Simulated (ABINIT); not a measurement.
# PtSe2 (P-3m1): bands and cutoff in G0W0 with ABINIT, part 2 of 2

Aim: raise bands and screening cutoff together for PtSe2 (P-3m1) and follow gap and time.

ABINIT 10.8.3; LDA and many-body steps on it, plane waves. Known limits of the many-body steps: not at the basis limit; no spin polarisation; d states lean on the start; no spin-orbit coupling; coarse k mesh.

So far. Step 3 (Screening, 3×3×2 mesh, 135 bands, screening to 93.3 eV): Local fields lower ε∞ by 19 %. On a Γ-centred mesh this coarse the value itself is usually too large, while a short band sum pulls it down. Step 4 (135 bands, 93.3 eV): The gap on the mesh goes from 0.68 eV to 1.24 eV, a correction of +0.56 eV.

### 6. 188 bands, 123.5 eV

This step: G0W0 on LDA, plane waves, norm-conserving pseudopotentials.

Input file run.abi:

```
acell 3*1.0 Angstrom
rprim 
  3.717306547987 0.000000000003 0.000000000000
  -1.858653273996 3.219281904210 0.000000000000
  0.000000000000 0.000000000000 5.820074020000
ntypat 2
znucl 78 34
natom 3
typat 1 2 2
xred 
  0.000000000000 0.000000000000 0.000000000000
  0.666666666667 0.333333333333 0.774611840000
  0.333333333333 0.666666666667 0.225388160000
pp_dirpath "pseudos"
pseudos "Pt.upf, Se.upf"
ecut 48
ngkpt 3 3 2
nshiftk 1
shiftk 0 0 0
kptopt 1
chksymbreak 0
istwfk *1
occopt 1
irdwfk 1
optdriver 4
nband 188
gwcalctyp 0
ecutsigx 48
symsigma 1
nkptgw 4
kptgw 
  0.0000000000 0.0000000000 0.0000000000
  0.3333333333 0.3333333333 0.0000000000
  0.3333333333 0.0000000000 0.5000000000
  0.0000000000 0.0000000000 0.5000000000
bdgw 
  31 35
  32 35
  32 35
  32 35
ecuteps 4.54
irdscr 1
ppmodel 1
indata_prefix "in"
outdata_prefix "out"
tmpdata_prefix "tmp"
```

On the command line:

```bash
> OMP_NUM_THREADS=1 mpirun -n 4 abinit run.abi > log
```

Numbers of over 12 decimals in the logs are rounded to 6 here.

The program printed:

```text
.Version 10.8.3 of ABINIT. v10.8.2 released Aug 2026.

 Symmetries : space group P-3 m 1 (#164); Bravais hP (primitive hexag.)
[... echo of the input left out ...]
== DATASET  1 ==================================================================
-   mpi_nproc: 4, omp_nthreads: 1 (-1 if OMP is not activated)

--- !DatasetInfo
iteration_state: {dtset: 1, }
dimensions: {natom: 3, nkpt: 6, mband: 188, nsppol: 1, nspinor: 1, nspden: 1, mpw: 7482, }
cutoff_energies: {ecut:  48.0, pawecutdg:  -1.0, }
electrons: {nelect:   6.60000000E+01, charge:   0.00000000E+00, occopt:   1.00000000E+00, tsmear:   1.00000000E-02, }

 SIGMA: Calculation of the GW corrections

 Based on a program developped by R.W. Godby, V. Olevano, G. Onida, and L. Reining.
 Incorporated in ABINIT by V. Olevano, G.-M. Rignanese, and M. Torrent.
.Using double precision arithmetic ; gwpc =  8

[... cell and pseudopotentials left out ...]
--------------------------------------------------------------------------------

 ==== K-mesh for the wavefunctions ====
 Number of points in the irreducible wedge :     6
[... list of points left out ...]
 Together with 12 symmetry operations and time-reversal symmetry
 yields    18 points in the full Brillouin Zone.

 ==== Q-mesh for screening function ====
 Number of points in the irreducible wedge :     6
[... list of points left out ...]
 Together with 12 symmetry operations and time-reversal symmetry
 yields    18 points in the full Brillouin Zone.

 vcoul_init : cutoff-mode = AUXILIARY_FUNCTION
 q-points for optical limit:   1
     1)      0.000010    0.000020    0.000030
 setmesh: FFT mesh size selected  =    40x   40x   72
          total number of points  =       115200

 Number of electrons calculated from density =   66.0000; Expected =   66.0000
[...]
matrix elements of self-energy operator (all in [eV])

 Perturbative Calculation

--- !SelfEnergy_ee
iteration_state: {dtset: 1, }
kpoint     : [   0.000,    0.000,    0.000, ]
spin       : 1
KS_gap     :    2.254
QP_gap     :    2.997
Delta_QP_KS:    0.743
data: !SigmaeeData |
     Band     E0 <VxcDFT>   SigX SigC(E0)      Z dSigC/dE  Sig(E)    E-E0       E
       31   6.056 -15.562 -16.717   1.218   0.800  -0.250 -15.512   0.051   6.106
       32   6.056 -15.562 -16.717   1.218   0.800  -0.250 -15.512   0.051   6.106
       33   6.583 -15.204 -15.696   0.661   0.799  -0.252 -15.069   0.135   6.717
[...]
--- !SelfEnergy_ee
iteration_state: {dtset: 1, }
kpoint     : [   0.333,    0.333,    0.000, ]
spin       : 1
KS_gap     :    2.040
QP_gap     :    2.713
Delta_QP_KS:    0.673
data: !SigmaeeData |
     Band     E0 <VxcDFT>   SigX SigC(E0)      Z dSigC/dE  Sig(E)    E-E0       E
[...]
--- !SelfEnergy_ee
iteration_state: {dtset: 1, }
kpoint     : [   0.333,    0.000,    0.500, ]
spin       : 1
KS_gap     :    2.032
QP_gap     :    2.756
Delta_QP_KS:    0.724
data: !SigmaeeData |
     Band     E0 <VxcDFT>   SigX SigC(E0)      Z dSigC/dE  Sig(E)    E-E0       E
[...]
--- !SelfEnergy_ee
iteration_state: {dtset: 1, }
kpoint     : [   0.000,    0.000,    0.500, ]
spin       : 1
KS_gap     :    3.166
QP_gap     :    4.051
Delta_QP_KS:    0.885
data: !SigmaeeData |
     Band     E0 <VxcDFT>   SigX SigC(E0)      Z dSigC/dE  Sig(E)    E-E0       E
[...]
34   9.099 -18.291 -14.257  -2.875   0.795  -0.258 -17.370   0.921  10.020
       35   9.099 -18.291 -14.257  -2.875   0.795  -0.258 -17.370   0.921  10.020

== END DATASET(S) ==============================================================
================================================================================

 -outvars: echo values of variables after computation  --------
           etotal      0.0000000000E+00
            nband         188
             nkpt           6
          spgroup         164
 [... the other variables as echoed above ...]

 Calculation completed.
```

Wall time 22 s (4 MPI ranks of Arm Neoverse V1, shared host); peak memory 1.1 GiB.

Numbers from this step:

```
G0W0 gap on the mesh                         : 1.283 eV
starting gap on the mesh                     : 0.6754 eV
k of the valence top                         : 0, 0, 0
k of the conduction bottom                   : 0.3333, 0.3333, 0
Z at the valence top                         : 0.799
Z at the conduction bottom                   : 0.803
least direct G0W0 gap on the computed points : 2.713 eV
```

Against G0W0 in ABINIT (3×3×2 mesh, 135 bands, screening to 93.3 eV, Godby-Needs plasmon pole), the gap moves by +0.048 eV.

### 7. Screening, 3×3×2 mesh, 272 bands, screening to 164.9 eV

This step: RPA screening on LDA, plane waves, norm-conserving pseudopotentials.

Edit run.abi of step 6 so:

```diff
@@ -24,21 +24,8 @@
 irdwfk 1
-optdriver 4
-nband 188
-gwcalctyp 0
-ecutsigx 48
-symsigma 1
-nkptgw 4
-kptgw 
-  0.0000000000 0.0000000000 0.0000000000
-  0.3333333333 0.3333333333 0.0000000000
-  0.3333333333 0.0000000000 0.5000000000
-  0.0000000000 0.0000000000 0.5000000000
-bdgw 
-  31 35
-  32 35
-  32 35
-  32 35
-ecuteps 4.54
-irdscr 1
-ppmodel 1
+optdriver 3
+nband 272
+ecuteps 6.06
+inclvkb 2
+awtr 1
+symchi 1
 indata_prefix "in"
```

The program printed:

```text
.Version 10.8.3 of ABINIT. v10.8.2 released Aug 2026.

 Symmetries : space group P-3 m 1 (#164); Bravais hP (primitive hexag.)
[... echo of the input left out ...]
== DATASET  1 ==================================================================
-   mpi_nproc: 4, omp_nthreads: 1 (-1 if OMP is not activated)

--- !DatasetInfo
iteration_state: {dtset: 1, }
dimensions: {natom: 3, nkpt: 6, mband: 272, nsppol: 1, nspinor: 1, nspden: 1, mpw: 7482, }
cutoff_energies: {ecut:  48.0, pawecutdg:  -1.0, }
[...]
--------------------------------------------------------------------------------
[... chi0 elements left out ...]
 For q-point:  0.000010 0.000020 0.000030
  dielectric constant =  11.6157
  dielectric constant without local fields =  14.3386

  Average fulfillment of the sum rule on Im[epsilon] for q-point    1 :     60.12  [%]
[... wings left out ...]
  q-point number  2        q = ( 0.333333, 0.000000, 0.000000) [r.l.u.]
--------------------------------------------------------------------------------
[... chi0 elements left out ...]
  Average fulfillment of the sum rule on Im[epsilon] for q-point    2 :     62.85  [%]

 [... 4 further q-points ...]
```

Run time: 2.2 min. Hardware: 4 MPI ranks; peak memory 1.7 GiB; 8.7 min of CPU time.

Numbers from this step:

```yaml
eps_infinity_with_local_fields_on_this_mesh_along_the_program_s_q_direction: 11.62
the_same_without_local_fields: 14.34
plasma_frequency: 36.15 eV
plane_waves_in_the_screening_matrix: 313
```

### 8. 272 bands, 164.9 eV

This step: G0W0 on LDA, plane waves, norm-conserving pseudopotentials.

Edit run.abi of step 7 so:

```diff
@@ -24,8 +24,21 @@
 irdwfk 1
-optdriver 3
+optdriver 4
 nband 272
+gwcalctyp 0
+ecutsigx 48
+symsigma 1
+nkptgw 4
+kptgw 
+  0.0000000000 0.0000000000 0.0000000000
+  0.3333333333 0.3333333333 0.0000000000
+  0.3333333333 0.0000000000 0.5000000000
+  0.0000000000 0.0000000000 0.5000000000
+bdgw 
+  31 35
+  32 35
+  32 35
+  32 35
 ecuteps 6.06
-inclvkb 2
-awtr 1
-symchi 1
+irdscr 1
+ppmodel 1
 indata_prefix "in"
```

The program printed:

```text
.Version 10.8.3 of ABINIT. v10.8.2 released Aug 2026.

 Symmetries : space group P-3 m 1 (#164); Bravais hP (primitive hexag.)
[... echo of the input left out ...]
== DATASET  1 ==================================================================
-   mpi_nproc: 4, omp_nthreads: 1 (-1 if OMP is not activated)

--- !DatasetInfo
iteration_state: {dtset: 1, }
dimensions: {natom: 3, nkpt: 6, mband: 272, nsppol: 1, nspinor: 1, nspden: 1, mpw: 7482, }
cutoff_energies: {ecut:  48.0, pawecutdg:  -1.0, }
[...]
Band     E0 <VxcDFT>   SigX SigC(E0)      Z dSigC/dE  Sig(E)    E-E0       E
[...]
34   9.099 -18.291 -14.257  -3.069   0.783  -0.277 -17.536   0.755   9.854
       35   9.099 -18.291 -14.257  -3.069   0.783  -0.277 -17.536   0.755   9.854

== END DATASET(S) ==============================================================
================================================================================

 -outvars: echo values of variables after computation  --------
           etotal      0.0000000000E+00
            nband         272
             nkpt           6
          spgroup         164
 [... the other variables as echoed above ...]

 Calculation completed.
```

It took 49 s on 4 MPI ranks; peak memory 1.4 GiB; 3.2 min of CPU time.

Numbers from this step:

- G0W0 gap on the mesh: 1.289 eV
- starting gap on the mesh: 0.6754 eV
- k of the valence top: 0, 0, 0
- k of the conduction bottom: 0.3333, 0.3333, 0
- least direct G0W0 gap on the computed points: 2.728 eV

Against G0W0 in ABINIT (3×3×2 mesh, 188 bands, screening to 123.5 eV, Godby-Needs plasmon pole), the gap moves by +0.006 eV.

### 9. Screening, 3×3×2 mesh, 388 bands, screening to 214.4 eV

This step: RPA screening on LDA, plane waves, norm-conserving pseudopotentials.

Edit run.abi of step 8 so:

```diff
@@ -24,21 +24,8 @@
 irdwfk 1
-optdriver 4
-nband 272
-gwcalctyp 0
-ecutsigx 48
-symsigma 1
-nkptgw 4
-kptgw 
-  0.0000000000 0.0000000000 0.0000000000
-  0.3333333333 0.3333333333 0.0000000000
-  0.3333333333 0.0000000000 0.5000000000
-  0.0000000000 0.0000000000 0.5000000000
-bdgw 
-  31 35
-  32 35
-  32 35
-  32 35
-ecuteps 6.06
-irdscr 1
-ppmodel 1
+optdriver 3
+nband 388
+ecuteps 7.88
+inclvkb 2
+awtr 1
+symchi 1
 indata_prefix "in"
```

The program printed:

```text
.Version 10.8.3 of ABINIT. v10.8.2 released Aug 2026.

 Symmetries : space group P-3 m 1 (#164); Bravais hP (primitive hexag.)
[... echo of the input left out ...]
== DATASET  1 ==================================================================
-   mpi_nproc: 4, omp_nthreads: 1 (-1 if OMP is not activated)

--- !DatasetInfo
iteration_state: {dtset: 1, }
dimensions: {natom: 3, nkpt: 6, mband: 388, nsppol: 1, nspinor: 1, nspden: 1, mpw: 7482, }
cutoff_energies: {ecut:  48.0, pawecutdg:  -1.0, }
[...]
--------------------------------------------------------------------------------
[... chi0 elements left out ...]
 For q-point:  0.000010 0.000020 0.000030
  dielectric constant =  11.6171
  dielectric constant without local fields =  14.3420

  Average fulfillment of the sum rule on Im[epsilon] for q-point    1 :     69.19  [%]
[... wings left out ...]
  q-point number  2        q = ( 0.333333, 0.000000, 0.000000) [r.l.u.]
--------------------------------------------------------------------------------
[... chi0 elements left out ...]
  Average fulfillment of the sum rule on Im[epsilon] for q-point    2 :     71.92  [%]

 [... 4 further q-points ...]
```

The job ended after 5 min (4 MPI ranks; peak memory 2.4 GiB; 20 min of CPU time).

Numbers from this step:

```yaml
eps_infinity_with_local_fields_on_this_mesh_along_the_program_s_q_direction: 11.62
the_same_without_local_fields: 14.34
plasma_frequency: 36.15 eV
plane_waves_in_the_screening_matrix: 523
```

### 10. 388 bands, 214.4 eV

This step: G0W0 on LDA, plane waves, norm-conserving pseudopotentials.

Edit run.abi of step 9 so:

```diff
@@ -24,8 +24,21 @@
 irdwfk 1
-optdriver 3
+optdriver 4
 nband 388
+gwcalctyp 0
+ecutsigx 48
+symsigma 1
+nkptgw 4
+kptgw 
+  0.0000000000 0.0000000000 0.0000000000
+  0.3333333333 0.3333333333 0.0000000000
+  0.3333333333 0.0000000000 0.5000000000
+  0.0000000000 0.0000000000 0.5000000000
+bdgw 
+  31 35
+  32 35
+  32 35
+  32 35
 ecuteps 7.88
-inclvkb 2
-awtr 1
-symchi 1
+irdscr 1
+ppmodel 1
 indata_prefix "in"
```

The program printed:

```text
.Version 10.8.3 of ABINIT. v10.8.2 released Aug 2026.

 Symmetries : space group P-3 m 1 (#164); Bravais hP (primitive hexag.)
[... echo of the input left out ...]
== DATASET  1 ==================================================================
-   mpi_nproc: 4, omp_nthreads: 1 (-1 if OMP is not activated)

--- !DatasetInfo
iteration_state: {dtset: 1, }
dimensions: {natom: 3, nkpt: 6, mband: 388, nsppol: 1, nspinor: 1, nspden: 1, mpw: 7482, }
cutoff_energies: {ecut:  48.0, pawecutdg:  -1.0, }
[...]
Band     E0 <VxcDFT>   SigX SigC(E0)      Z dSigC/dE  Sig(E)    E-E0       E
[...]
34   9.099 -18.291 -14.257  -3.224   0.802  -0.247 -17.642   0.650   9.748
       35   9.099 -18.291 -14.257  -3.224   0.802  -0.247 -17.642   0.650   9.748

== END DATASET(S) ==============================================================
================================================================================

 -outvars: echo values of variables after computation  --------
           etotal      0.0000000000E+00
            nband         388
             nkpt           6
          spgroup         164
 [... the other variables as echoed above ...]

 Calculation completed.
```

Wall time 2.9 min (4 MPI ranks); peak memory 2.3 GiB.

This step gave:

| Quantity | Value |
| --- | --- |
| G0W0 gap on the mesh | 1.286 eV |
| starting gap on the mesh | 0.6754 eV |
| k of the valence top | 0, 0, 0 |
| k of the conduction bottom | 0.3333, 0.3333, 0 |
| least direct G0W0 gap on the computed points | 2.740 eV |

Against G0W0 in ABINIT (3×3×2 mesh, 272 bands, screening to 164.9 eV, Godby-Needs plasmon pole), the gap moves by −0.003 eV.

### 11. Screening, 3×3×2 mesh, 549 bands, screening to 274.8 eV

This step: RPA screening on LDA, plane waves, norm-conserving pseudopotentials.

Edit run.abi of step 10 so:

```diff
@@ -24,21 +24,8 @@
 irdwfk 1
-optdriver 4
-nband 388
-gwcalctyp 0
-ecutsigx 48
-symsigma 1
-nkptgw 4
-kptgw 
-  0.0000000000 0.0000000000 0.0000000000
-  0.3333333333 0.3333333333 0.0000000000
-  0.3333333333 0.0000000000 0.5000000000
-  0.0000000000 0.0000000000 0.5000000000
-bdgw 
-  31 35
-  32 35
-  32 35
-  32 35
-ecuteps 7.88
-irdscr 1
-ppmodel 1
+optdriver 3
+nband 549
+ecuteps 10.1
+inclvkb 2
+awtr 1
+symchi 1
 indata_prefix "in"
```

The program printed:

```text
.Version 10.8.3 of ABINIT. v10.8.2 released Aug 2026.

 Symmetries : space group P-3 m 1 (#164); Bravais hP (primitive hexag.)
[... echo of the input left out ...]
== DATASET  1 ==================================================================
-   mpi_nproc: 4, omp_nthreads: 1 (-1 if OMP is not activated)

--- !DatasetInfo
iteration_state: {dtset: 1, }
dimensions: {natom: 3, nkpt: 6, mband: 549, nsppol: 1, nspinor: 1, nspden: 1, mpw: 7482, }
cutoff_energies: {ecut:  48.0, pawecutdg:  -1.0, }
[...]
--------------------------------------------------------------------------------
[... chi0 elements left out ...]
 For q-point:  0.000010 0.000020 0.000030
  dielectric constant =  11.6193
  dielectric constant without local fields =  14.3443

  Average fulfillment of the sum rule on Im[epsilon] for q-point    1 :     78.97  [%]
[... wings left out ...]
  q-point number  2        q = ( 0.333333, 0.000000, 0.000000) [r.l.u.]
--------------------------------------------------------------------------------
[... chi0 elements left out ...]
  Average fulfillment of the sum rule on Im[epsilon] for q-point    2 :     81.68  [%]

 [... 4 further q-points ...]
```

Elapsed: 9.3 min, on 4 MPI ranks; peak memory 3.1 GiB.

Numbers from this step:

- ε∞ with local fields, on this mesh, along the program's q direction: 11.62
- the same without local fields: 14.34
- plasma frequency: 36.15 eV
- plane waves in the screening matrix: 699

### 12. 549 bands, 274.8 eV

This step: G0W0 on LDA, plane waves, norm-conserving pseudopotentials.

Edit run.abi of step 11 so:

```diff
@@ -24,8 +24,21 @@
 irdwfk 1
-optdriver 3
+optdriver 4
 nband 549
+gwcalctyp 0
+ecutsigx 48
+symsigma 1
+nkptgw 4
+kptgw 
+  0.0000000000 0.0000000000 0.0000000000
+  0.3333333333 0.3333333333 0.0000000000
+  0.3333333333 0.0000000000 0.5000000000
+  0.0000000000 0.0000000000 0.5000000000
+bdgw 
+  31 35
+  32 35
+  32 35
+  32 35
 ecuteps 10.1
-inclvkb 2
-awtr 1
-symchi 1
+irdscr 1
+ppmodel 1
 indata_prefix "in"
```

The program printed:

```text
.Version 10.8.3 of ABINIT. v10.8.2 released Aug 2026.

 Symmetries : space group P-3 m 1 (#164); Bravais hP (primitive hexag.)
[... echo of the input left out ...]
== DATASET  1 ==================================================================
-   mpi_nproc: 4, omp_nthreads: 1 (-1 if OMP is not activated)

--- !DatasetInfo
iteration_state: {dtset: 1, }
dimensions: {natom: 3, nkpt: 6, mband: 549, nsppol: 1, nspinor: 1, nspden: 1, mpw: 7482, }
cutoff_energies: {ecut:  48.0, pawecutdg:  -1.0, }
[...]
Band     E0 <VxcDFT>   SigX SigC(E0)      Z dSigC/dE  Sig(E)    E-E0       E
[...]
34   9.099 -18.291 -14.257  -3.313   0.798  -0.252 -17.715   0.576   9.675
       35   9.099 -18.291 -14.257  -3.313   0.798  -0.252 -17.715   0.576   9.675

== END DATASET(S) ==============================================================
================================================================================

 -outvars: echo values of variables after computation  --------
           etotal      0.0000000000E+00
            nband         549
             nkpt           6
          spgroup         164
 [... the other variables as echoed above ...]

 Calculation completed.
```

It took 7 min on 4 MPI ranks; peak memory 3.3 GiB; 28 min of CPU time.

This step gave:

```
G0W0 gap on the mesh                         : 1.271 eV
starting gap on the mesh                     : 0.6754 eV
k of the valence top                         : 0, 0, 0
k of the conduction bottom                   : 0.3333, 0.3333, 0
least direct G0W0 gap on the computed points : 2.730 eV
```

Against G0W0 in ABINIT (3×3×2 mesh, 388 bands, screening to 214.4 eV, Godby-Needs plasmon pole), the gap moves by −0.015 eV.

### 13. Side by side

Times are wall times on 4 MPI ranks of Arm Neoverse V1, shared host, good to a factor of about two. A run's time includes the screening step that it read.

```
                run   mesh  bands  screening cutoff (eV)  DFT gap (eV)  gap on the mesh (eV)  direct (eV)  ε∞ used     time
 135 bands, 93.3 eV  3×3×2    135                   93.3         0.675                 1.235        2.694    11.65     60 s
188 bands, 123.5 eV  3×3×2    188                  123.5         0.675                 1.283        2.713    11.62  1.7 min
272 bands, 164.9 eV  3×3×2    272                  164.9         0.675                 1.289        2.728    11.62    3 min
388 bands, 214.4 eV  3×3×2    388                  214.4         0.675                 1.286        2.740    11.62  7.9 min
549 bands, 274.8 eV  3×3×2    549                  274.8         0.675                 1.271        2.730    11.62   16 min
```

### 14. Results

```yaml
135_bands_93p3_ev: 1.235 eV
188_bands_123p5_ev: 1.283 eV
272_bands_164p9_ev: 1.289 eV
388_bands_214p4_ev: 1.286 eV
549_bands_274p8_ev: 1.271 eV
known_limits: not at the basis limit; no spin polarisation; d states lean on the start; no spin-orbit coupling; coarse k mesh
```

**Reading.** From the first rung to the last the gap moves by +0.04 eV for 16 times the time. A denser mesh or path gives a starting gap of 0.52 eV: the GW mesh misses a band edge, so its gaps are not the fundamental one. The 3×3×2 mesh is coarse for this cell, which bears on the long-range parts of exchange and screening. The runs have no spin polarisation. For a closed low-spin shell that is the natural state; where a d or f shell is open it is a constraint, and the gap is then not the crystal's own. With d states at the gap, one-shot GW leans hard on its start. The many-body steps are scalar-relativistic: spin-orbit coupling is not in them.

[Paths, hosts, dates, memory and timing lines, banners, echoed tables and standing remarks are left out of the program output.]

[Logs are printed without paths, hosts, clocks, repeated set-up lines and the standing remarks that a program may print on its own settings, such as how far it seeks lower states.]

[Runs of the session that timed out or met a known fault of the program may be left out.]

[Hosts, paths, dates, database ids (printed as entryN), source tags and the programs' standing remarks are cut or masked in the printed files.]

[G0W0 gaps are taken among the corrected bands and points alone; a level outside them can change the order at an edge.]

[Where the unnamed code stands beside ABINIT at settings called matched, ABINIT's density can come from a denser mesh and the files from another edition; pairs whose starting gaps differed by over 0.03 eV were left out, so agreement reads better than it is.]
